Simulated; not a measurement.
# Optical response of a layer of MnF2 (model structure)

Aim: how much light one layer of MnF2 (model structure) absorbs, and at which energies. The structure is a model built here, which may or may not match a known phase.

Calculated with an electronic-structure code; DFT, PBE, plane-wave PAW, default files, scalar-relativistic, independent-particle optical response without local fields.

## Step 1: Starting point

The cell holds 3 atoms: 1 Mn and 2 F. Its edges and angles: a = 2.816 Å, b = 2.816 Å, c = 28.248 Å, α = 90.0°, β = 90.0°, γ = 60.0°. All Cl replaced by F in a single layer of MnCl2. Vacuum lies along c. The height across the vacuum is the one that the program set for its solve, not the one typed.

## Step 2: Relaxation

The structure was built or cut out here, so it is relaxed before any spectrum is computed.

This step: DFT, PBE, plane-wave PAW, default files, scalar-relativistic, relaxation.

The input, input.yaml:

```yaml
crystal:
  lattice:
    - [2.81554519, 0.0, 0.0]
    - [1.40777259, 2.43833366, 0.0]
    - [0.0, 0.0, 18.91166667]
  atoms:
    - { symbol: Mn, position: [0.66666667, 0.66666667, 0.5], spin: 4.0 }
    - { symbol: F, position: [0.0, 0.0, 0.55880158] }
    - { symbol: F, position: [0.33333333, 0.33333333, 0.44119842] }
  periodic: [true, true, false]
magnetization:
  spin_polarized: true
kpoints:
  mp_grid: { grid: [11, 11, 1] }
scf:
  occupations: { method: fermi_dirac, width: 0.05 }
hamiltonian:
  xc: pbe
  pseudopotentials: { kind: paw }
output:
  forces: true
  stress: true
relax:
  f_tol: 0.02
  max_steps: 50
  cell: {}
```

On the command line:

```
$ dft run input.yaml --threads 4 --pin off --max-ram 8192MiB --backend cpu --events-out ev --progress --plain --runs-dir out
```

Numbers of over 12 decimals in the logs are rounded to 6 here.

Log:

```text
Warning: crystal.periodic: the lattice vector that does not repeat stood 0.000° off the slab's normal, 18.912 Å along it as the deck builds it. The run solves the slab on a vector along the normal, 28.248 Å long, with every atom where it was (on the deck's vector they left 16.69 Å outside them, and the widest stretch free of ions among them is 1.11 Å). A fractional position that the run reports is one of the run's ce [...]
crystal.periodic: the lattice vector that does not repeat stood 0.000° off the slab's normal, 18.912 Å along it as the deck builds it. The run solves the slab on a vector along the normal, 28.248 Å long, with every atom where it was (on the deck's vector they left 16.69 Å outside them, and the widest stretch free of ions among them is 1.11 Å). A fractional position that the run reports is one of the run's cell, which [...]
Engine: dft, x86_64-unknown-linux-gnu
Pseudopotentials: kind: paw
Pseudopotential: Mn, paw, valence charge 15, recommended cutoff 420 eV (normal), Mn.paw
Pseudopotential: F, paw, valence charge 7, recommended cutoff 420 eV (normal), F.paw
Functional definition: PBE
  parameter kappa = 0.804
  parameter beta = 0.066725
  exchange = pbe_x(kappa = kappa, mu = beta*pi^2/3)
  correlation = pbe_c(beta = beta)
Crystal: 3 atoms, lattice volume = 193.930 Å³
Basis set: ecut = 420 eV, 3791 PW (Γ), exchange–correlation on 40×40×384 points (8 copies of the dense FFT grid, shifted against one another)
Bands: 21, of which v1, the nominal top of the filled ones, is band 15 counted from 1 (14 counted from 0)
Symmetry: 12 space group operations
Space group: P-3m1 (ITA 164), of the structure as read, at distance tolerance 5.8e-5 Å
Magnetic group: BNS 164.85 (UNI 1315), of the structure as read, at distance tolerance 5.8e-5 Å
k-points: 16 of 121
Non-local potential: Mn, projectors of the file, l = 0: 3, l = 1: 2, l = 2: 3, l = 3: 1
Non-local potential: F, projectors of the file, l = 0: 2, l = 1: 2, l = 2: 1
PAW form: soft (Blöchl's): semilocal exchange-correlation on the pseudo side does not see the compensation charge
PAW one-centre angular grid: Mn, 590 points (default); XC on 64 Gauss nodes
PAW one-centre angular grid: F, 110 points (default); XC on 64 Gauss nodes
Initial density: superposition of atomic densities (neutral atoms: chi_scale 0, normalization atom)
Starting moments: Σ|m| = 4 μB on 1 of 3 sites
Initial wavefunctions: pseudopotential atomic-orbital guess
Functional: x = pbe(κ = 0.804, μ = 0.219515), c = pbe(β = 0.066725)
SCF iter   1: F=—  HF=-5514.712516 eV  |F-HF|=—  |Δ(HF+E_count)|=         —  Δρ=3.77e-2 (↑3.77e-2 ↓2.35e-2)  dr2=3.05e0  dr2_m=8.17e-1  M=4.645 μB ∫|m|=4.645 μB  β_m=0.30  ethr=3.10e-3  ⟨swp⟩=12.0  Hψ=5120  notcnv=0
Mixer restart at iter 1: flushing history
preconditioner: auto → LDOS  [metal: Δε(μ)=0.199 eV  Ē_g=12.120 eV  σ=0.050 eV  W_gap=0.49  n_scr=16 (ndim 8)  ℏωp=11.0 eV  f_vac=0.813  D(μ)=3.70/eV (n_scr^D=16)]
spin=Collinear: LDOS preconditioning applied to the charge; magnetization (m = ρ↑ − ρ↓) channel mixes plain (no charge-response kernel on spin).
SCF iter   2: F=—  HF=-5514.918047 eV  |F-HF|=—  |Δ(HF+E_count)|=   2.06e-1  Δρ=2.08e-2 (↑2.08e-2 ↓1.76e-2)  dr2=1.26e0  dr2_m=3.43e-1  M=4.683 μB ∫|m|=4.683 μB  β_m=0.46  ethr=3.10e-3  ⟨swp⟩=3.7  Hψ=1769  notcnv=0  defer=50
SCF iter   3: F=—  HF=-5515.304741 eV  |F-HF|=—  |Δ(HF+E_count)|=   3.87e-1  Δρ=1.27e-2 (↑8.97e-3 ↓1.27e-2)  dr2=4.29e-1  dr2_m=1.22e-1  M=4.910 μB ∫|m|=4.910 μB  β_m=0.73  ethr=3.10e-3  ⟨swp⟩=4.8  Hψ=1542  notcnv=0  defer=51
SCF iter   4: F=—  HF=-5515.179379 eV  |F-HF|=—  |Δ(HF+E_count)|=   1.25e-1  Δρ=5.24e-3 (↑5.24e-3 ↓3.43e-3)  dr2=2.60e-2  dr2_m=2.50e-2  M=5.000 μB ∫|m|=5.001 μB  β_m=0.69  ethr=1.48e-3  ⟨swp⟩=3.5  Hψ=1538  notcnv=0  defer=50
SCF iter   5: F=—  HF=-5515.274323 eV  |F-HF|=—  |Δ(HF+E_count)|=         —  Δρ=1.48e-3 (↑1.48e-3 ↓1.10e-3)  dr2=4.86e-3  dr2_m=6.11e-4  M=5.000 μB ∫|m|=5.000 μB  β_m=0.69  ethr=8.95e-5  ⟨swp⟩=3.5  Hψ=1679  notcnv=0  defer=53
SCF iter   6: F=—  HF=-5515.275515 eV  |F-HF|=—  |Δ(HF+E_count)|=   1.19e-3  Δρ=8.02e-4 (↑8.02e-4 ↓4.20e-4)  dr2=4.01e-4  dr2_m=5.59e-4  M=5.000 μB ∫|m|=5.000 μB  β_m=0.73  ethr=1.67e-5  ⟨swp⟩=3.2  Hψ=1500  notcnv=0  defer=53
SCF iter   7: F=—  HF=-5515.275391 eV  |F-HF|=—  |Δ(HF+E_count)|=   1.24e-4  Δρ=1.99e-4 (↑1.99e-4 ↓1.59e-4)  dr2=8.63e-5  dr2_m=2.76e-5  M=5.000 μB ∫|m|=5.000 μB  β_m=0.67  ethr=1.38e-6  ⟨swp⟩=2.9  Hψ=1462  notcnv=0  defer=53
SCF iter   8: F=—  HF=-5515.275393 eV  |F-HF|=—  |Δ(HF+E_count)|=   1.83e-6  Δρ=7.65e-5 (↑7.65e-5 ↓6.07e-5)  dr2=7.23e-6  dr2_m=5.74e-6  M=5.000 μB ∫|m|=5.000 μB  β_m=0.84  ethr=2.98e-7  ⟨swp⟩=3.4  Hψ=1321  notcnv=0  defer=53
SCF iter   9: F=—  HF=-5515.275394 eV  |F-HF|=—  |Δ(HF+E_count)|=   9.09e-7  Δρ=1.14e-5 (↑1.14e-5 ↓4.75e-6)  dr2=1.04e-7  dr2_m=9.70e-8  M=5.000 μB ∫|m|=5.000 μB  β_m=0.91  ethr=2.49e-8  ⟨swp⟩=3.2  Hψ=1442  notcnv=0  defer=53
SCF iter  10: F=-5515.275394 eV  HF=-5515.275394 eV  |F-HF|=1.42e-8  |Δ(HF+E_count)|=   1.10e-7  Δρ=2.00e-6 (↑2.00e-6 ↓1.94e-6)  dr2=2.12e-8  dr2_m=5.73e-10  M=5.000 μB ∫|m|=5.000 μB  ethr=3.45e-10  ⟨swp⟩=4.0  Hψ=3398  notcnv=0
SCF 1 converged in 10 iterations: F = -5515.275394 eV  dr2 = 2.12e-8
  greatest PAW one-centre occupation: 1.006 electrons in one spin orbital (limit 2), on the Mn atom at site 0 (counted from 0), in its partial waves of l = 1
relax step   1: F+E_penalty+E_count = -5515.27539391 eV  Δ(F+E_penalty+E_count) = +0.000e0 eV  max|allowed force component| = 2.288e0 eV/Å  Δτ_max = 0.0000 Å  P = +25.312 N/m  Ω = 193.930 Å³  fix = [c, alpha, beta]  reactions: c +0.000 N/m  (10 SCF iters, dr2 threshold 1.00e-7 eV, accepted)
Crystal: 3 atoms, lattice volume = 213.357 Å³
Basis set: ecut = 420 eV, 4103 PW (Γ), exchange–correlation on 40×40×384 points (8 copies of the dense FFT grid, shifted against one another)
Initial density: handed on by an earlier stage of this run
Starting moments: Σ|m| = 4 μB on 1 of 3 sites; this step starts from the density that it was given
Initial wavefunctions: those handed on with the density
iter 1 solved again at ethr=1.39e-4 eV; its pass at ethr=3.10e-3 eV (dr2=4.03e-2 eV) is discarded
SCF iter   1: F=—  HF=-5516.021727 eV  |F-HF|=—  |Δ(HF+E_count)|=         —  Δρ=3.97e-3 (↑3.97e-3 ↓1.34e-3)  dr2=3.94e-2  dr2_m=7.31e-3  M=5.000 μB ∫|m|=5.001 μB  β_m=0.30  ethr=1.39e-4  ⟨swp⟩=2.4  Hψ=5382  notcnv=0
preconditioner: auto → none  [insulator: Δε(μ)=1.426 eV  Ē_g=14.520 eV  σ=0.050 eV  W_gap=1.00  n_scr=16 (ndim 8)  ℏωp=11.6 eV  f_vac=0.828  D(μ)=0.00/eV (n_scr^D=0)  ε∞_Penn≈1.6]
[...]
relax step   6: F+E_penalty+E_count = -5516.43005471 eV  Δ(F+E_penalty+E_count) = -4.760e-7 eV  max|allowed force component| = 1.932e-4 eV/Å  Δτ_max = 0.0014 Å  P = +0.001 N/m  Ω = 243.852 Å³  energy of the carried Pulay correction = -3.374e-2 eV  fix = [c, alpha, beta]  reactions: c +0.000 N/m  (6 SCF iters, dr2 threshold 5.26e-9 eV, accepted)
relax step   7: F+E_penalty+E_count = -5516.63387009 eV  Δ(F+E_penalty+E_count) = -2.038e-1 eV  max|allowed force component| = 6.184e-3 eV/Å  Δτ_max = 0.0000 Å  P = +4.168 N/m  Ω = 243.852 Å³  fix = [c, alpha, beta]  reactions: c +0.000 N/m  stress off target by 4.17e0 N/m on what of the cell is left free  SCF on the basis re-selected at this cell (its energy is not comparable with the rows above)  (10 SCF iters)
relax step   8: F+E_penalty+E_count = -5516.71427599 eV  Δ(F+E_penalty+E_count) = -8.041e-2 eV  max|allowed force component| = 4.750e-3 eV/Å  Δτ_max = 0.0512 Å  P = +1.949 N/m  Ω = 257.505 Å³  energy of the carried Pulay correction = -1.139e-2 eV  fix = [c, alpha, beta]  reactions: c +0.000 N/m  (8 SCF iters, dr2 threshold 3.00e-7 eV, accepted)
relax step   9: F+E_penalty+E_count = -5516.72499891 eV  Δ(F+E_penalty+E_count) = -1.072e-2 eV  max|allowed force component| = 1.328e-2 eV/Å  Δτ_max = 0.0504 Å  P = -0.047 N/m  Ω = 270.817 Å³  energy of the carried Pulay correction = -2.867e-2 eV  fix = [c, alpha, beta]  reactions: c -0.000 N/m  (8 SCF iters, dr2 threshold 3.00e-7 eV, accepted)
relax step  10: F+E_penalty+E_count = -5516.76198577 eV  Δ(F+E_penalty+E_count) = -3.699e-2 eV  max|allowed force component| = 1.343e-2 eV/Å  Δτ_max = 0.0000 Å  P = +0.352 N/m  Ω = 270.817 Å³  fix = [c, alpha, beta]  reactions: c +0.000 N/m  stress off target by 3.52e-1 N/m on what of the cell is left free  SCF on the basis re-selected at this cell (its energy is not comparable with the rows above)  (9 SCF iters)
relax step  11: F+E_penalty+E_count = -5516.76158016 eV  Δ(F+E_penalty+E_count) = +4.056e-4 eV  max|allowed force component| = 3.582e-3 eV/Å  Δτ_max = 0.0058 Å  P = +0.053 N/m  Ω = 272.896 Å³  energy of the carried Pulay correction = -1.236e-3 eV  fix = [c, alpha, beta]  reactions: c +0.000 N/m  (6 SCF iters, dr2 threshold 2.08e-7 eV, accepted)
relax step  12: F+E_penalty+E_count = -5516.76139145 eV  Δ(F+E_penalty+E_count) = +1.887e-4 eV  max|allowed force component| = 3.466e-3 eV/Å  Δτ_max = 0.0002 Å  P = -0.011 N/m  Ω = 273.226 Å³  energy of the carried Pulay correction = -1.441e-3 eV  fix = [c, alpha, beta]  reactions: c -0.000 N/m  (6 SCF iters, dr2 threshold 4.66e-9 eV, accepted)
iter 1 solved again at ethr=4.43e-7 eV; its pass at ethr=3.10e-3 eV (dr2=1.28e-4 eV) is discarded
SCF iter   1: F=—  HF=-5516.762821 eV  |F-HF|=—  |Δ(HF+E_count)|=         —  Δρ=2.60e-5 (↑2.60e-5 ↓2.60e-5)  dr2=1.59e-6  dr2_m=3.21e-8  M=5.000 μB ∫|m|=5.001 μB  β_m=0.65  ethr=4.43e-7  ⟨swp⟩=4.9  Hψ=6666  notcnv=0
preconditioner: auto → none  [insulator: Δε(μ)=2.325 eV  Ē_g=13.290 eV  σ=0.050 eV  W_gap=1.00  n_scr=16 (ndim 8)  ℏωp=10.3 eV  f_vac=0.835  D(μ)=0.00/eV (n_scr^D=0)  ε∞_Penn≈1.6]
SCF iter   2: F=—  HF=-5516.762947 eV  |F-HF|=—  |Δ(HF+E_count)|=   1.26e-4  Δρ=1.83e-5 (↑1.83e-5 ↓1.73e-5)  dr2=2.17e-6  dr2_m=1.81e-8  M=5.000 μB ∫|m|=5.001 μB  β_m=0.35  ethr=5.50e-9  ⟨swp⟩=3.1  Hψ=1361  notcnv=0
SCF iter   3: F=—  HF=-5516.762938 eV  |F-HF|=—  |Δ(HF+E_count)|=   9.75e-6  Δρ=8.43e-6 (↑8.43e-6 ↓8.06e-6)  dr2=1.23e-7  dr2_m=4.50e-9  M=5.000 μB ∫|m|=5.001 μB  β_m=0.64  ethr=5.50e-9  ⟨swp⟩=2.1  Hψ=990  notcnv=0
SCF iter   4: F=—  HF=-5516.762986 eV  |F-HF|=—  |Δ(HF+E_count)|=   4.79e-5  Δρ=1.09e-6 (↑6.25e-7 ↓1.09e-6)  dr2=6.40e-9  dr2_m=3.90e-10  M=5.000 μB ∫|m|=5.001 μB  β_m=0.69  ethr=4.23e-10  ⟨swp⟩=3.2  Hψ=1432  notcnv=0
SCF iter   5: F=—  HF=-5516.762986 eV  |F-HF|=—  |Δ(HF+E_count)|=   4.29e-7  Δρ=5.82e-7 (↑5.82e-7 ↓1.66e-7)  dr2=4.88e-10  dr2_m=2.41e-10  M=5.000 μB ∫|m|=5.001 μB  β_m=0.68  ethr=2.21e-11  ⟨swp⟩=3.0  Hψ=1305  notcnv=0
SCF iter   6: F=—  HF=-5516.762987 eV  |F-HF|=—  |Δ(HF+E_count)|=   7.36e-7  Δρ=1.27e-7 (↑1.27e-7 ↓8.87e-8)  dr2=3.97e-11  dr2_m=6.28e-12  M=5.000 μB ∫|m|=5.001 μB  β_m=0.64  ethr=1.68e-12  ⟨swp⟩=3.2  Hψ=1412  notcnv=0
SCF iter   7: F=—  HF=-5516.762987 eV  |F-HF|=—  |Δ(HF+E_count)|=   2.92e-8  Δρ=2.12e-8 (↑1.81e-8 ↓2.12e-8)  dr2=4.36e-13  dr2_m=7.41e-13  M=5.000 μB ∫|m|=5.001 μB  β_m=0.78  ethr=1.00e-12  ⟨swp⟩=2.1  Hψ=920  notcnv=0
SCF iter   8: F=-5516.762987 eV  HF=-5516.762987 eV  |F-HF|=2.55e-11  |Δ(HF+E_count)|=  2.22e-10  Δρ=8.61e-9 (↑8.61e-9 ↓6.73e-9)  dr2=3.29e-14  dr2_m=1.33e-13  M=5.000 μB ∫|m|=5.001 μB  ethr=1.00e-12  ⟨swp⟩=5.9  Hψ=3214  notcnv=0
SCF 13 converged in 8 iterations: F = -5516.762987 eV  dr2 = 3.29e-14
relax step  13: F+E_penalty+E_count = -5516.76298673 eV  Δ(F+E_penalty+E_count) = -1.595e-3 eV  max|allowed force component| = 3.421e-3 eV/Å  Δτ_max = 0.0000 Å  P = +0.001 N/m  Ω = 273.226 Å³  fix = [c, alpha, beta]  reactions: c +0.000 N/m  stress off target by 1.42e-3 N/m on what of the cell is left free  SCF on the basis re-selected at this cell (its energy is not comparable with the rows above)  (8 SCF iters)
basis re-selected at this cell: Δ(F+E_penalty+E_count) = -1.595e-3 eV, ΔP = +0.012 N/m vs the last step (what re-selecting the basis moved, of the pressure what is left beyond the Pulay correction that the steps carried, after the strain that the cell walked since its last selection, with what the two solves' SCF thresholds leave and, on support functions, any second-order correction that the steps lacked; it is no m [...]
SCF converged after 8 iterations
Magnetization: 5.0000 μB (17.0000 up, 12.0000 down)
Absolute magnetization: 5.0006 μB (∫|ρ↑−ρ↓|, with the PAW one-centre terms)
Spin contamination: 0.0034 ħ² per cell (⟨S²⟩ above its minimum at these occupations)
Per-site moments (μB) at R_I (Å): [(4.225748, 0.889228), (0.102897, 0.889228), (0.102897, 0.889228)]
Free energy (F): -5516.762987 eV
Harris-Foulkes:  -5516.762987 eV  (|F-HF|=2.55e-11)
Internal energy: -5516.762987 eV  (E = F + TS)
E sigma→0 (E₀):  -5516.762987 eV
Fermi energy:    -4.569290 eV
--- Per-component energies (eV) ---
  E_band       = -766.841539
  E_kinetic    = 710.022151
  E_local      = -51788.450559  (includes V_loc(G=0)·N_el)
  E_nonlocal   = 403.634473
  E_hartree    = 25348.662439
  E_xc         = -268.887839
  E_vxc        = -344.056883  (∫ρ·V_xc dr)
  E_paw        = -1710.626264  (= ΣΔE_a)
  E_vpaw       = -445.319665  (= ΣTr[D̂ρ^β])
  E_aug_tail   = 0.004081  (compensation charges beyond the density's cutoff)
  E_ewald      = 21788.878531
  E_smearing   = -0.000000  (= −TS)
  E_closure    = -0.000000  (closes the sum)
  Σ components = -5516.762987   (vs F -5516.762987, Δ=0.00e0)
--- Forces (eV/Å), atoms counted from 1 ---
  atom   1  Mn     0.00000000     0.00000000     0.00000000
  atom   2  F     -0.00000000     0.00000000    -0.00342054
  atom   3  F      0.00000000    -0.00000000     0.00342054
  max |Σ_I F_I| component: 1.16e-18 eV/Å
--- 2D stress c σ (N/m, compression-positive) ---
        0.001424      -0.000000      -0.000000
       -0.000000       0.001424      -0.000000
       -0.000000      -0.000000       0.000000
  P = ½ c Tr σ = 0.0014 N/m
--- Relaxed structure (10 steps of the walk, 10 accepted, 3 SCFs on fresh bases) ---
  F+E_penalty+E_count = -5516.76298673 eV   max|allowed force component| = 3.421e-3 eV/Å   (the final SCF, on the basis selected at the relaxed cell)
  cell:  # Å, volume = 273.2262 Å³
    - [3.341957, 3.426476426686453e-9, 0]
    - [1.670979, 2.894220, 0]
    - [0, 0, 28.248144]
  atoms:
    - { symbol: Mn, position: [0.666667, 0.666667, 0.334742] }
    - { symbol: F, position: [-1.9807849715680947e-18, 0, 0.368774] }
    - { symbol: F, position: [0.333333, 0.333333, 0.300710] }
```

Run time: 14 s. Hardware: 4 threads of AMD EPYC 9R45, shared host; peak memory 0.73 GiB; 49 s of CPU time.

With the open boundary the program solves in a cell lengthened to 28.2 Å along the normal; volumes below are of that cell.

The steps of the relaxation:

```tsv
step	energy less that of the first step (eV)	largest force component (eV/Å)	volume (Å³)
1	0.0000	2.2878	193.93
2	-0.7919	0.9153	213.36
3	-1.1208	0.2066	233.65
4	-1.1531	0.0406	245.15
5	-1.1547	0.0127	243.82
6	-1.1547	0.0002	243.85
7*	-1.3585	0.0062	243.85
8	-1.4389	0.0047	257.50
9	-1.4496	0.0133	270.82
10*	-1.4866	0.0134	270.82
11	-1.4862	0.0036	272.90
12	-1.4860	0.0035	273.23
13*	-1.4876	0.0034	273.23
```

Relaxation steps marked * repeat the geometry before them on a plane-wave basis chosen anew for their cell, so energy and pressure can jump there.

Forces are held to the 12 operations that the run works with; a distortion that breaks them can't arise in this run.

```tsv
cell as run	before	after	change
a (Å)	2.816	3.342	+18.7 %
b (Å)	2.816	3.342	+18.7 %
```

The atoms that moved most (Å, along periodic axes as changes of fractional coordinates times the final cell, across vacuum about the mean position):

```tsv
atom	dx	dy	dz	length
F3	0.000	0.000	0.151	0.151
F2	0.000	0.000	-0.151	0.151
```

Final coordinates:

```cif
data_structure
_symmetry_space_group_name_H-M 'P 1'
_symmetry_Int_Tables_number 1
_cell_length_a 3.3420
_cell_length_b 3.3420
_cell_length_c 28.2481
_cell_angle_alpha 90.000
_cell_angle_beta 90.000
_cell_angle_gamma 60.000
_cell_volume 273.23
loop_
_atom_site_label
_atom_site_type_symbol
_atom_site_fract_x
_atom_site_fract_y
_atom_site_fract_z
_atom_site_occupancy
Mn1 Mn 0.66667 0.66667 0.33474 1
F2 F 0.00000 0.00000 0.36877 1
F3 F 0.33333 0.33333 0.30071 1
```

The relaxation ends with a largest force component of 0.0034 eV/Å.

(Continued in part 2 of 2.)

[Logs are printed without paths, hosts, clocks, repeated set-up lines and the standing remarks that a program may print on its own settings, such as how far it seeks lower states.]

[Hosts, paths, dates, database ids (printed as entryN), source tags and the programs' standing remarks are cut or masked in the printed files.]
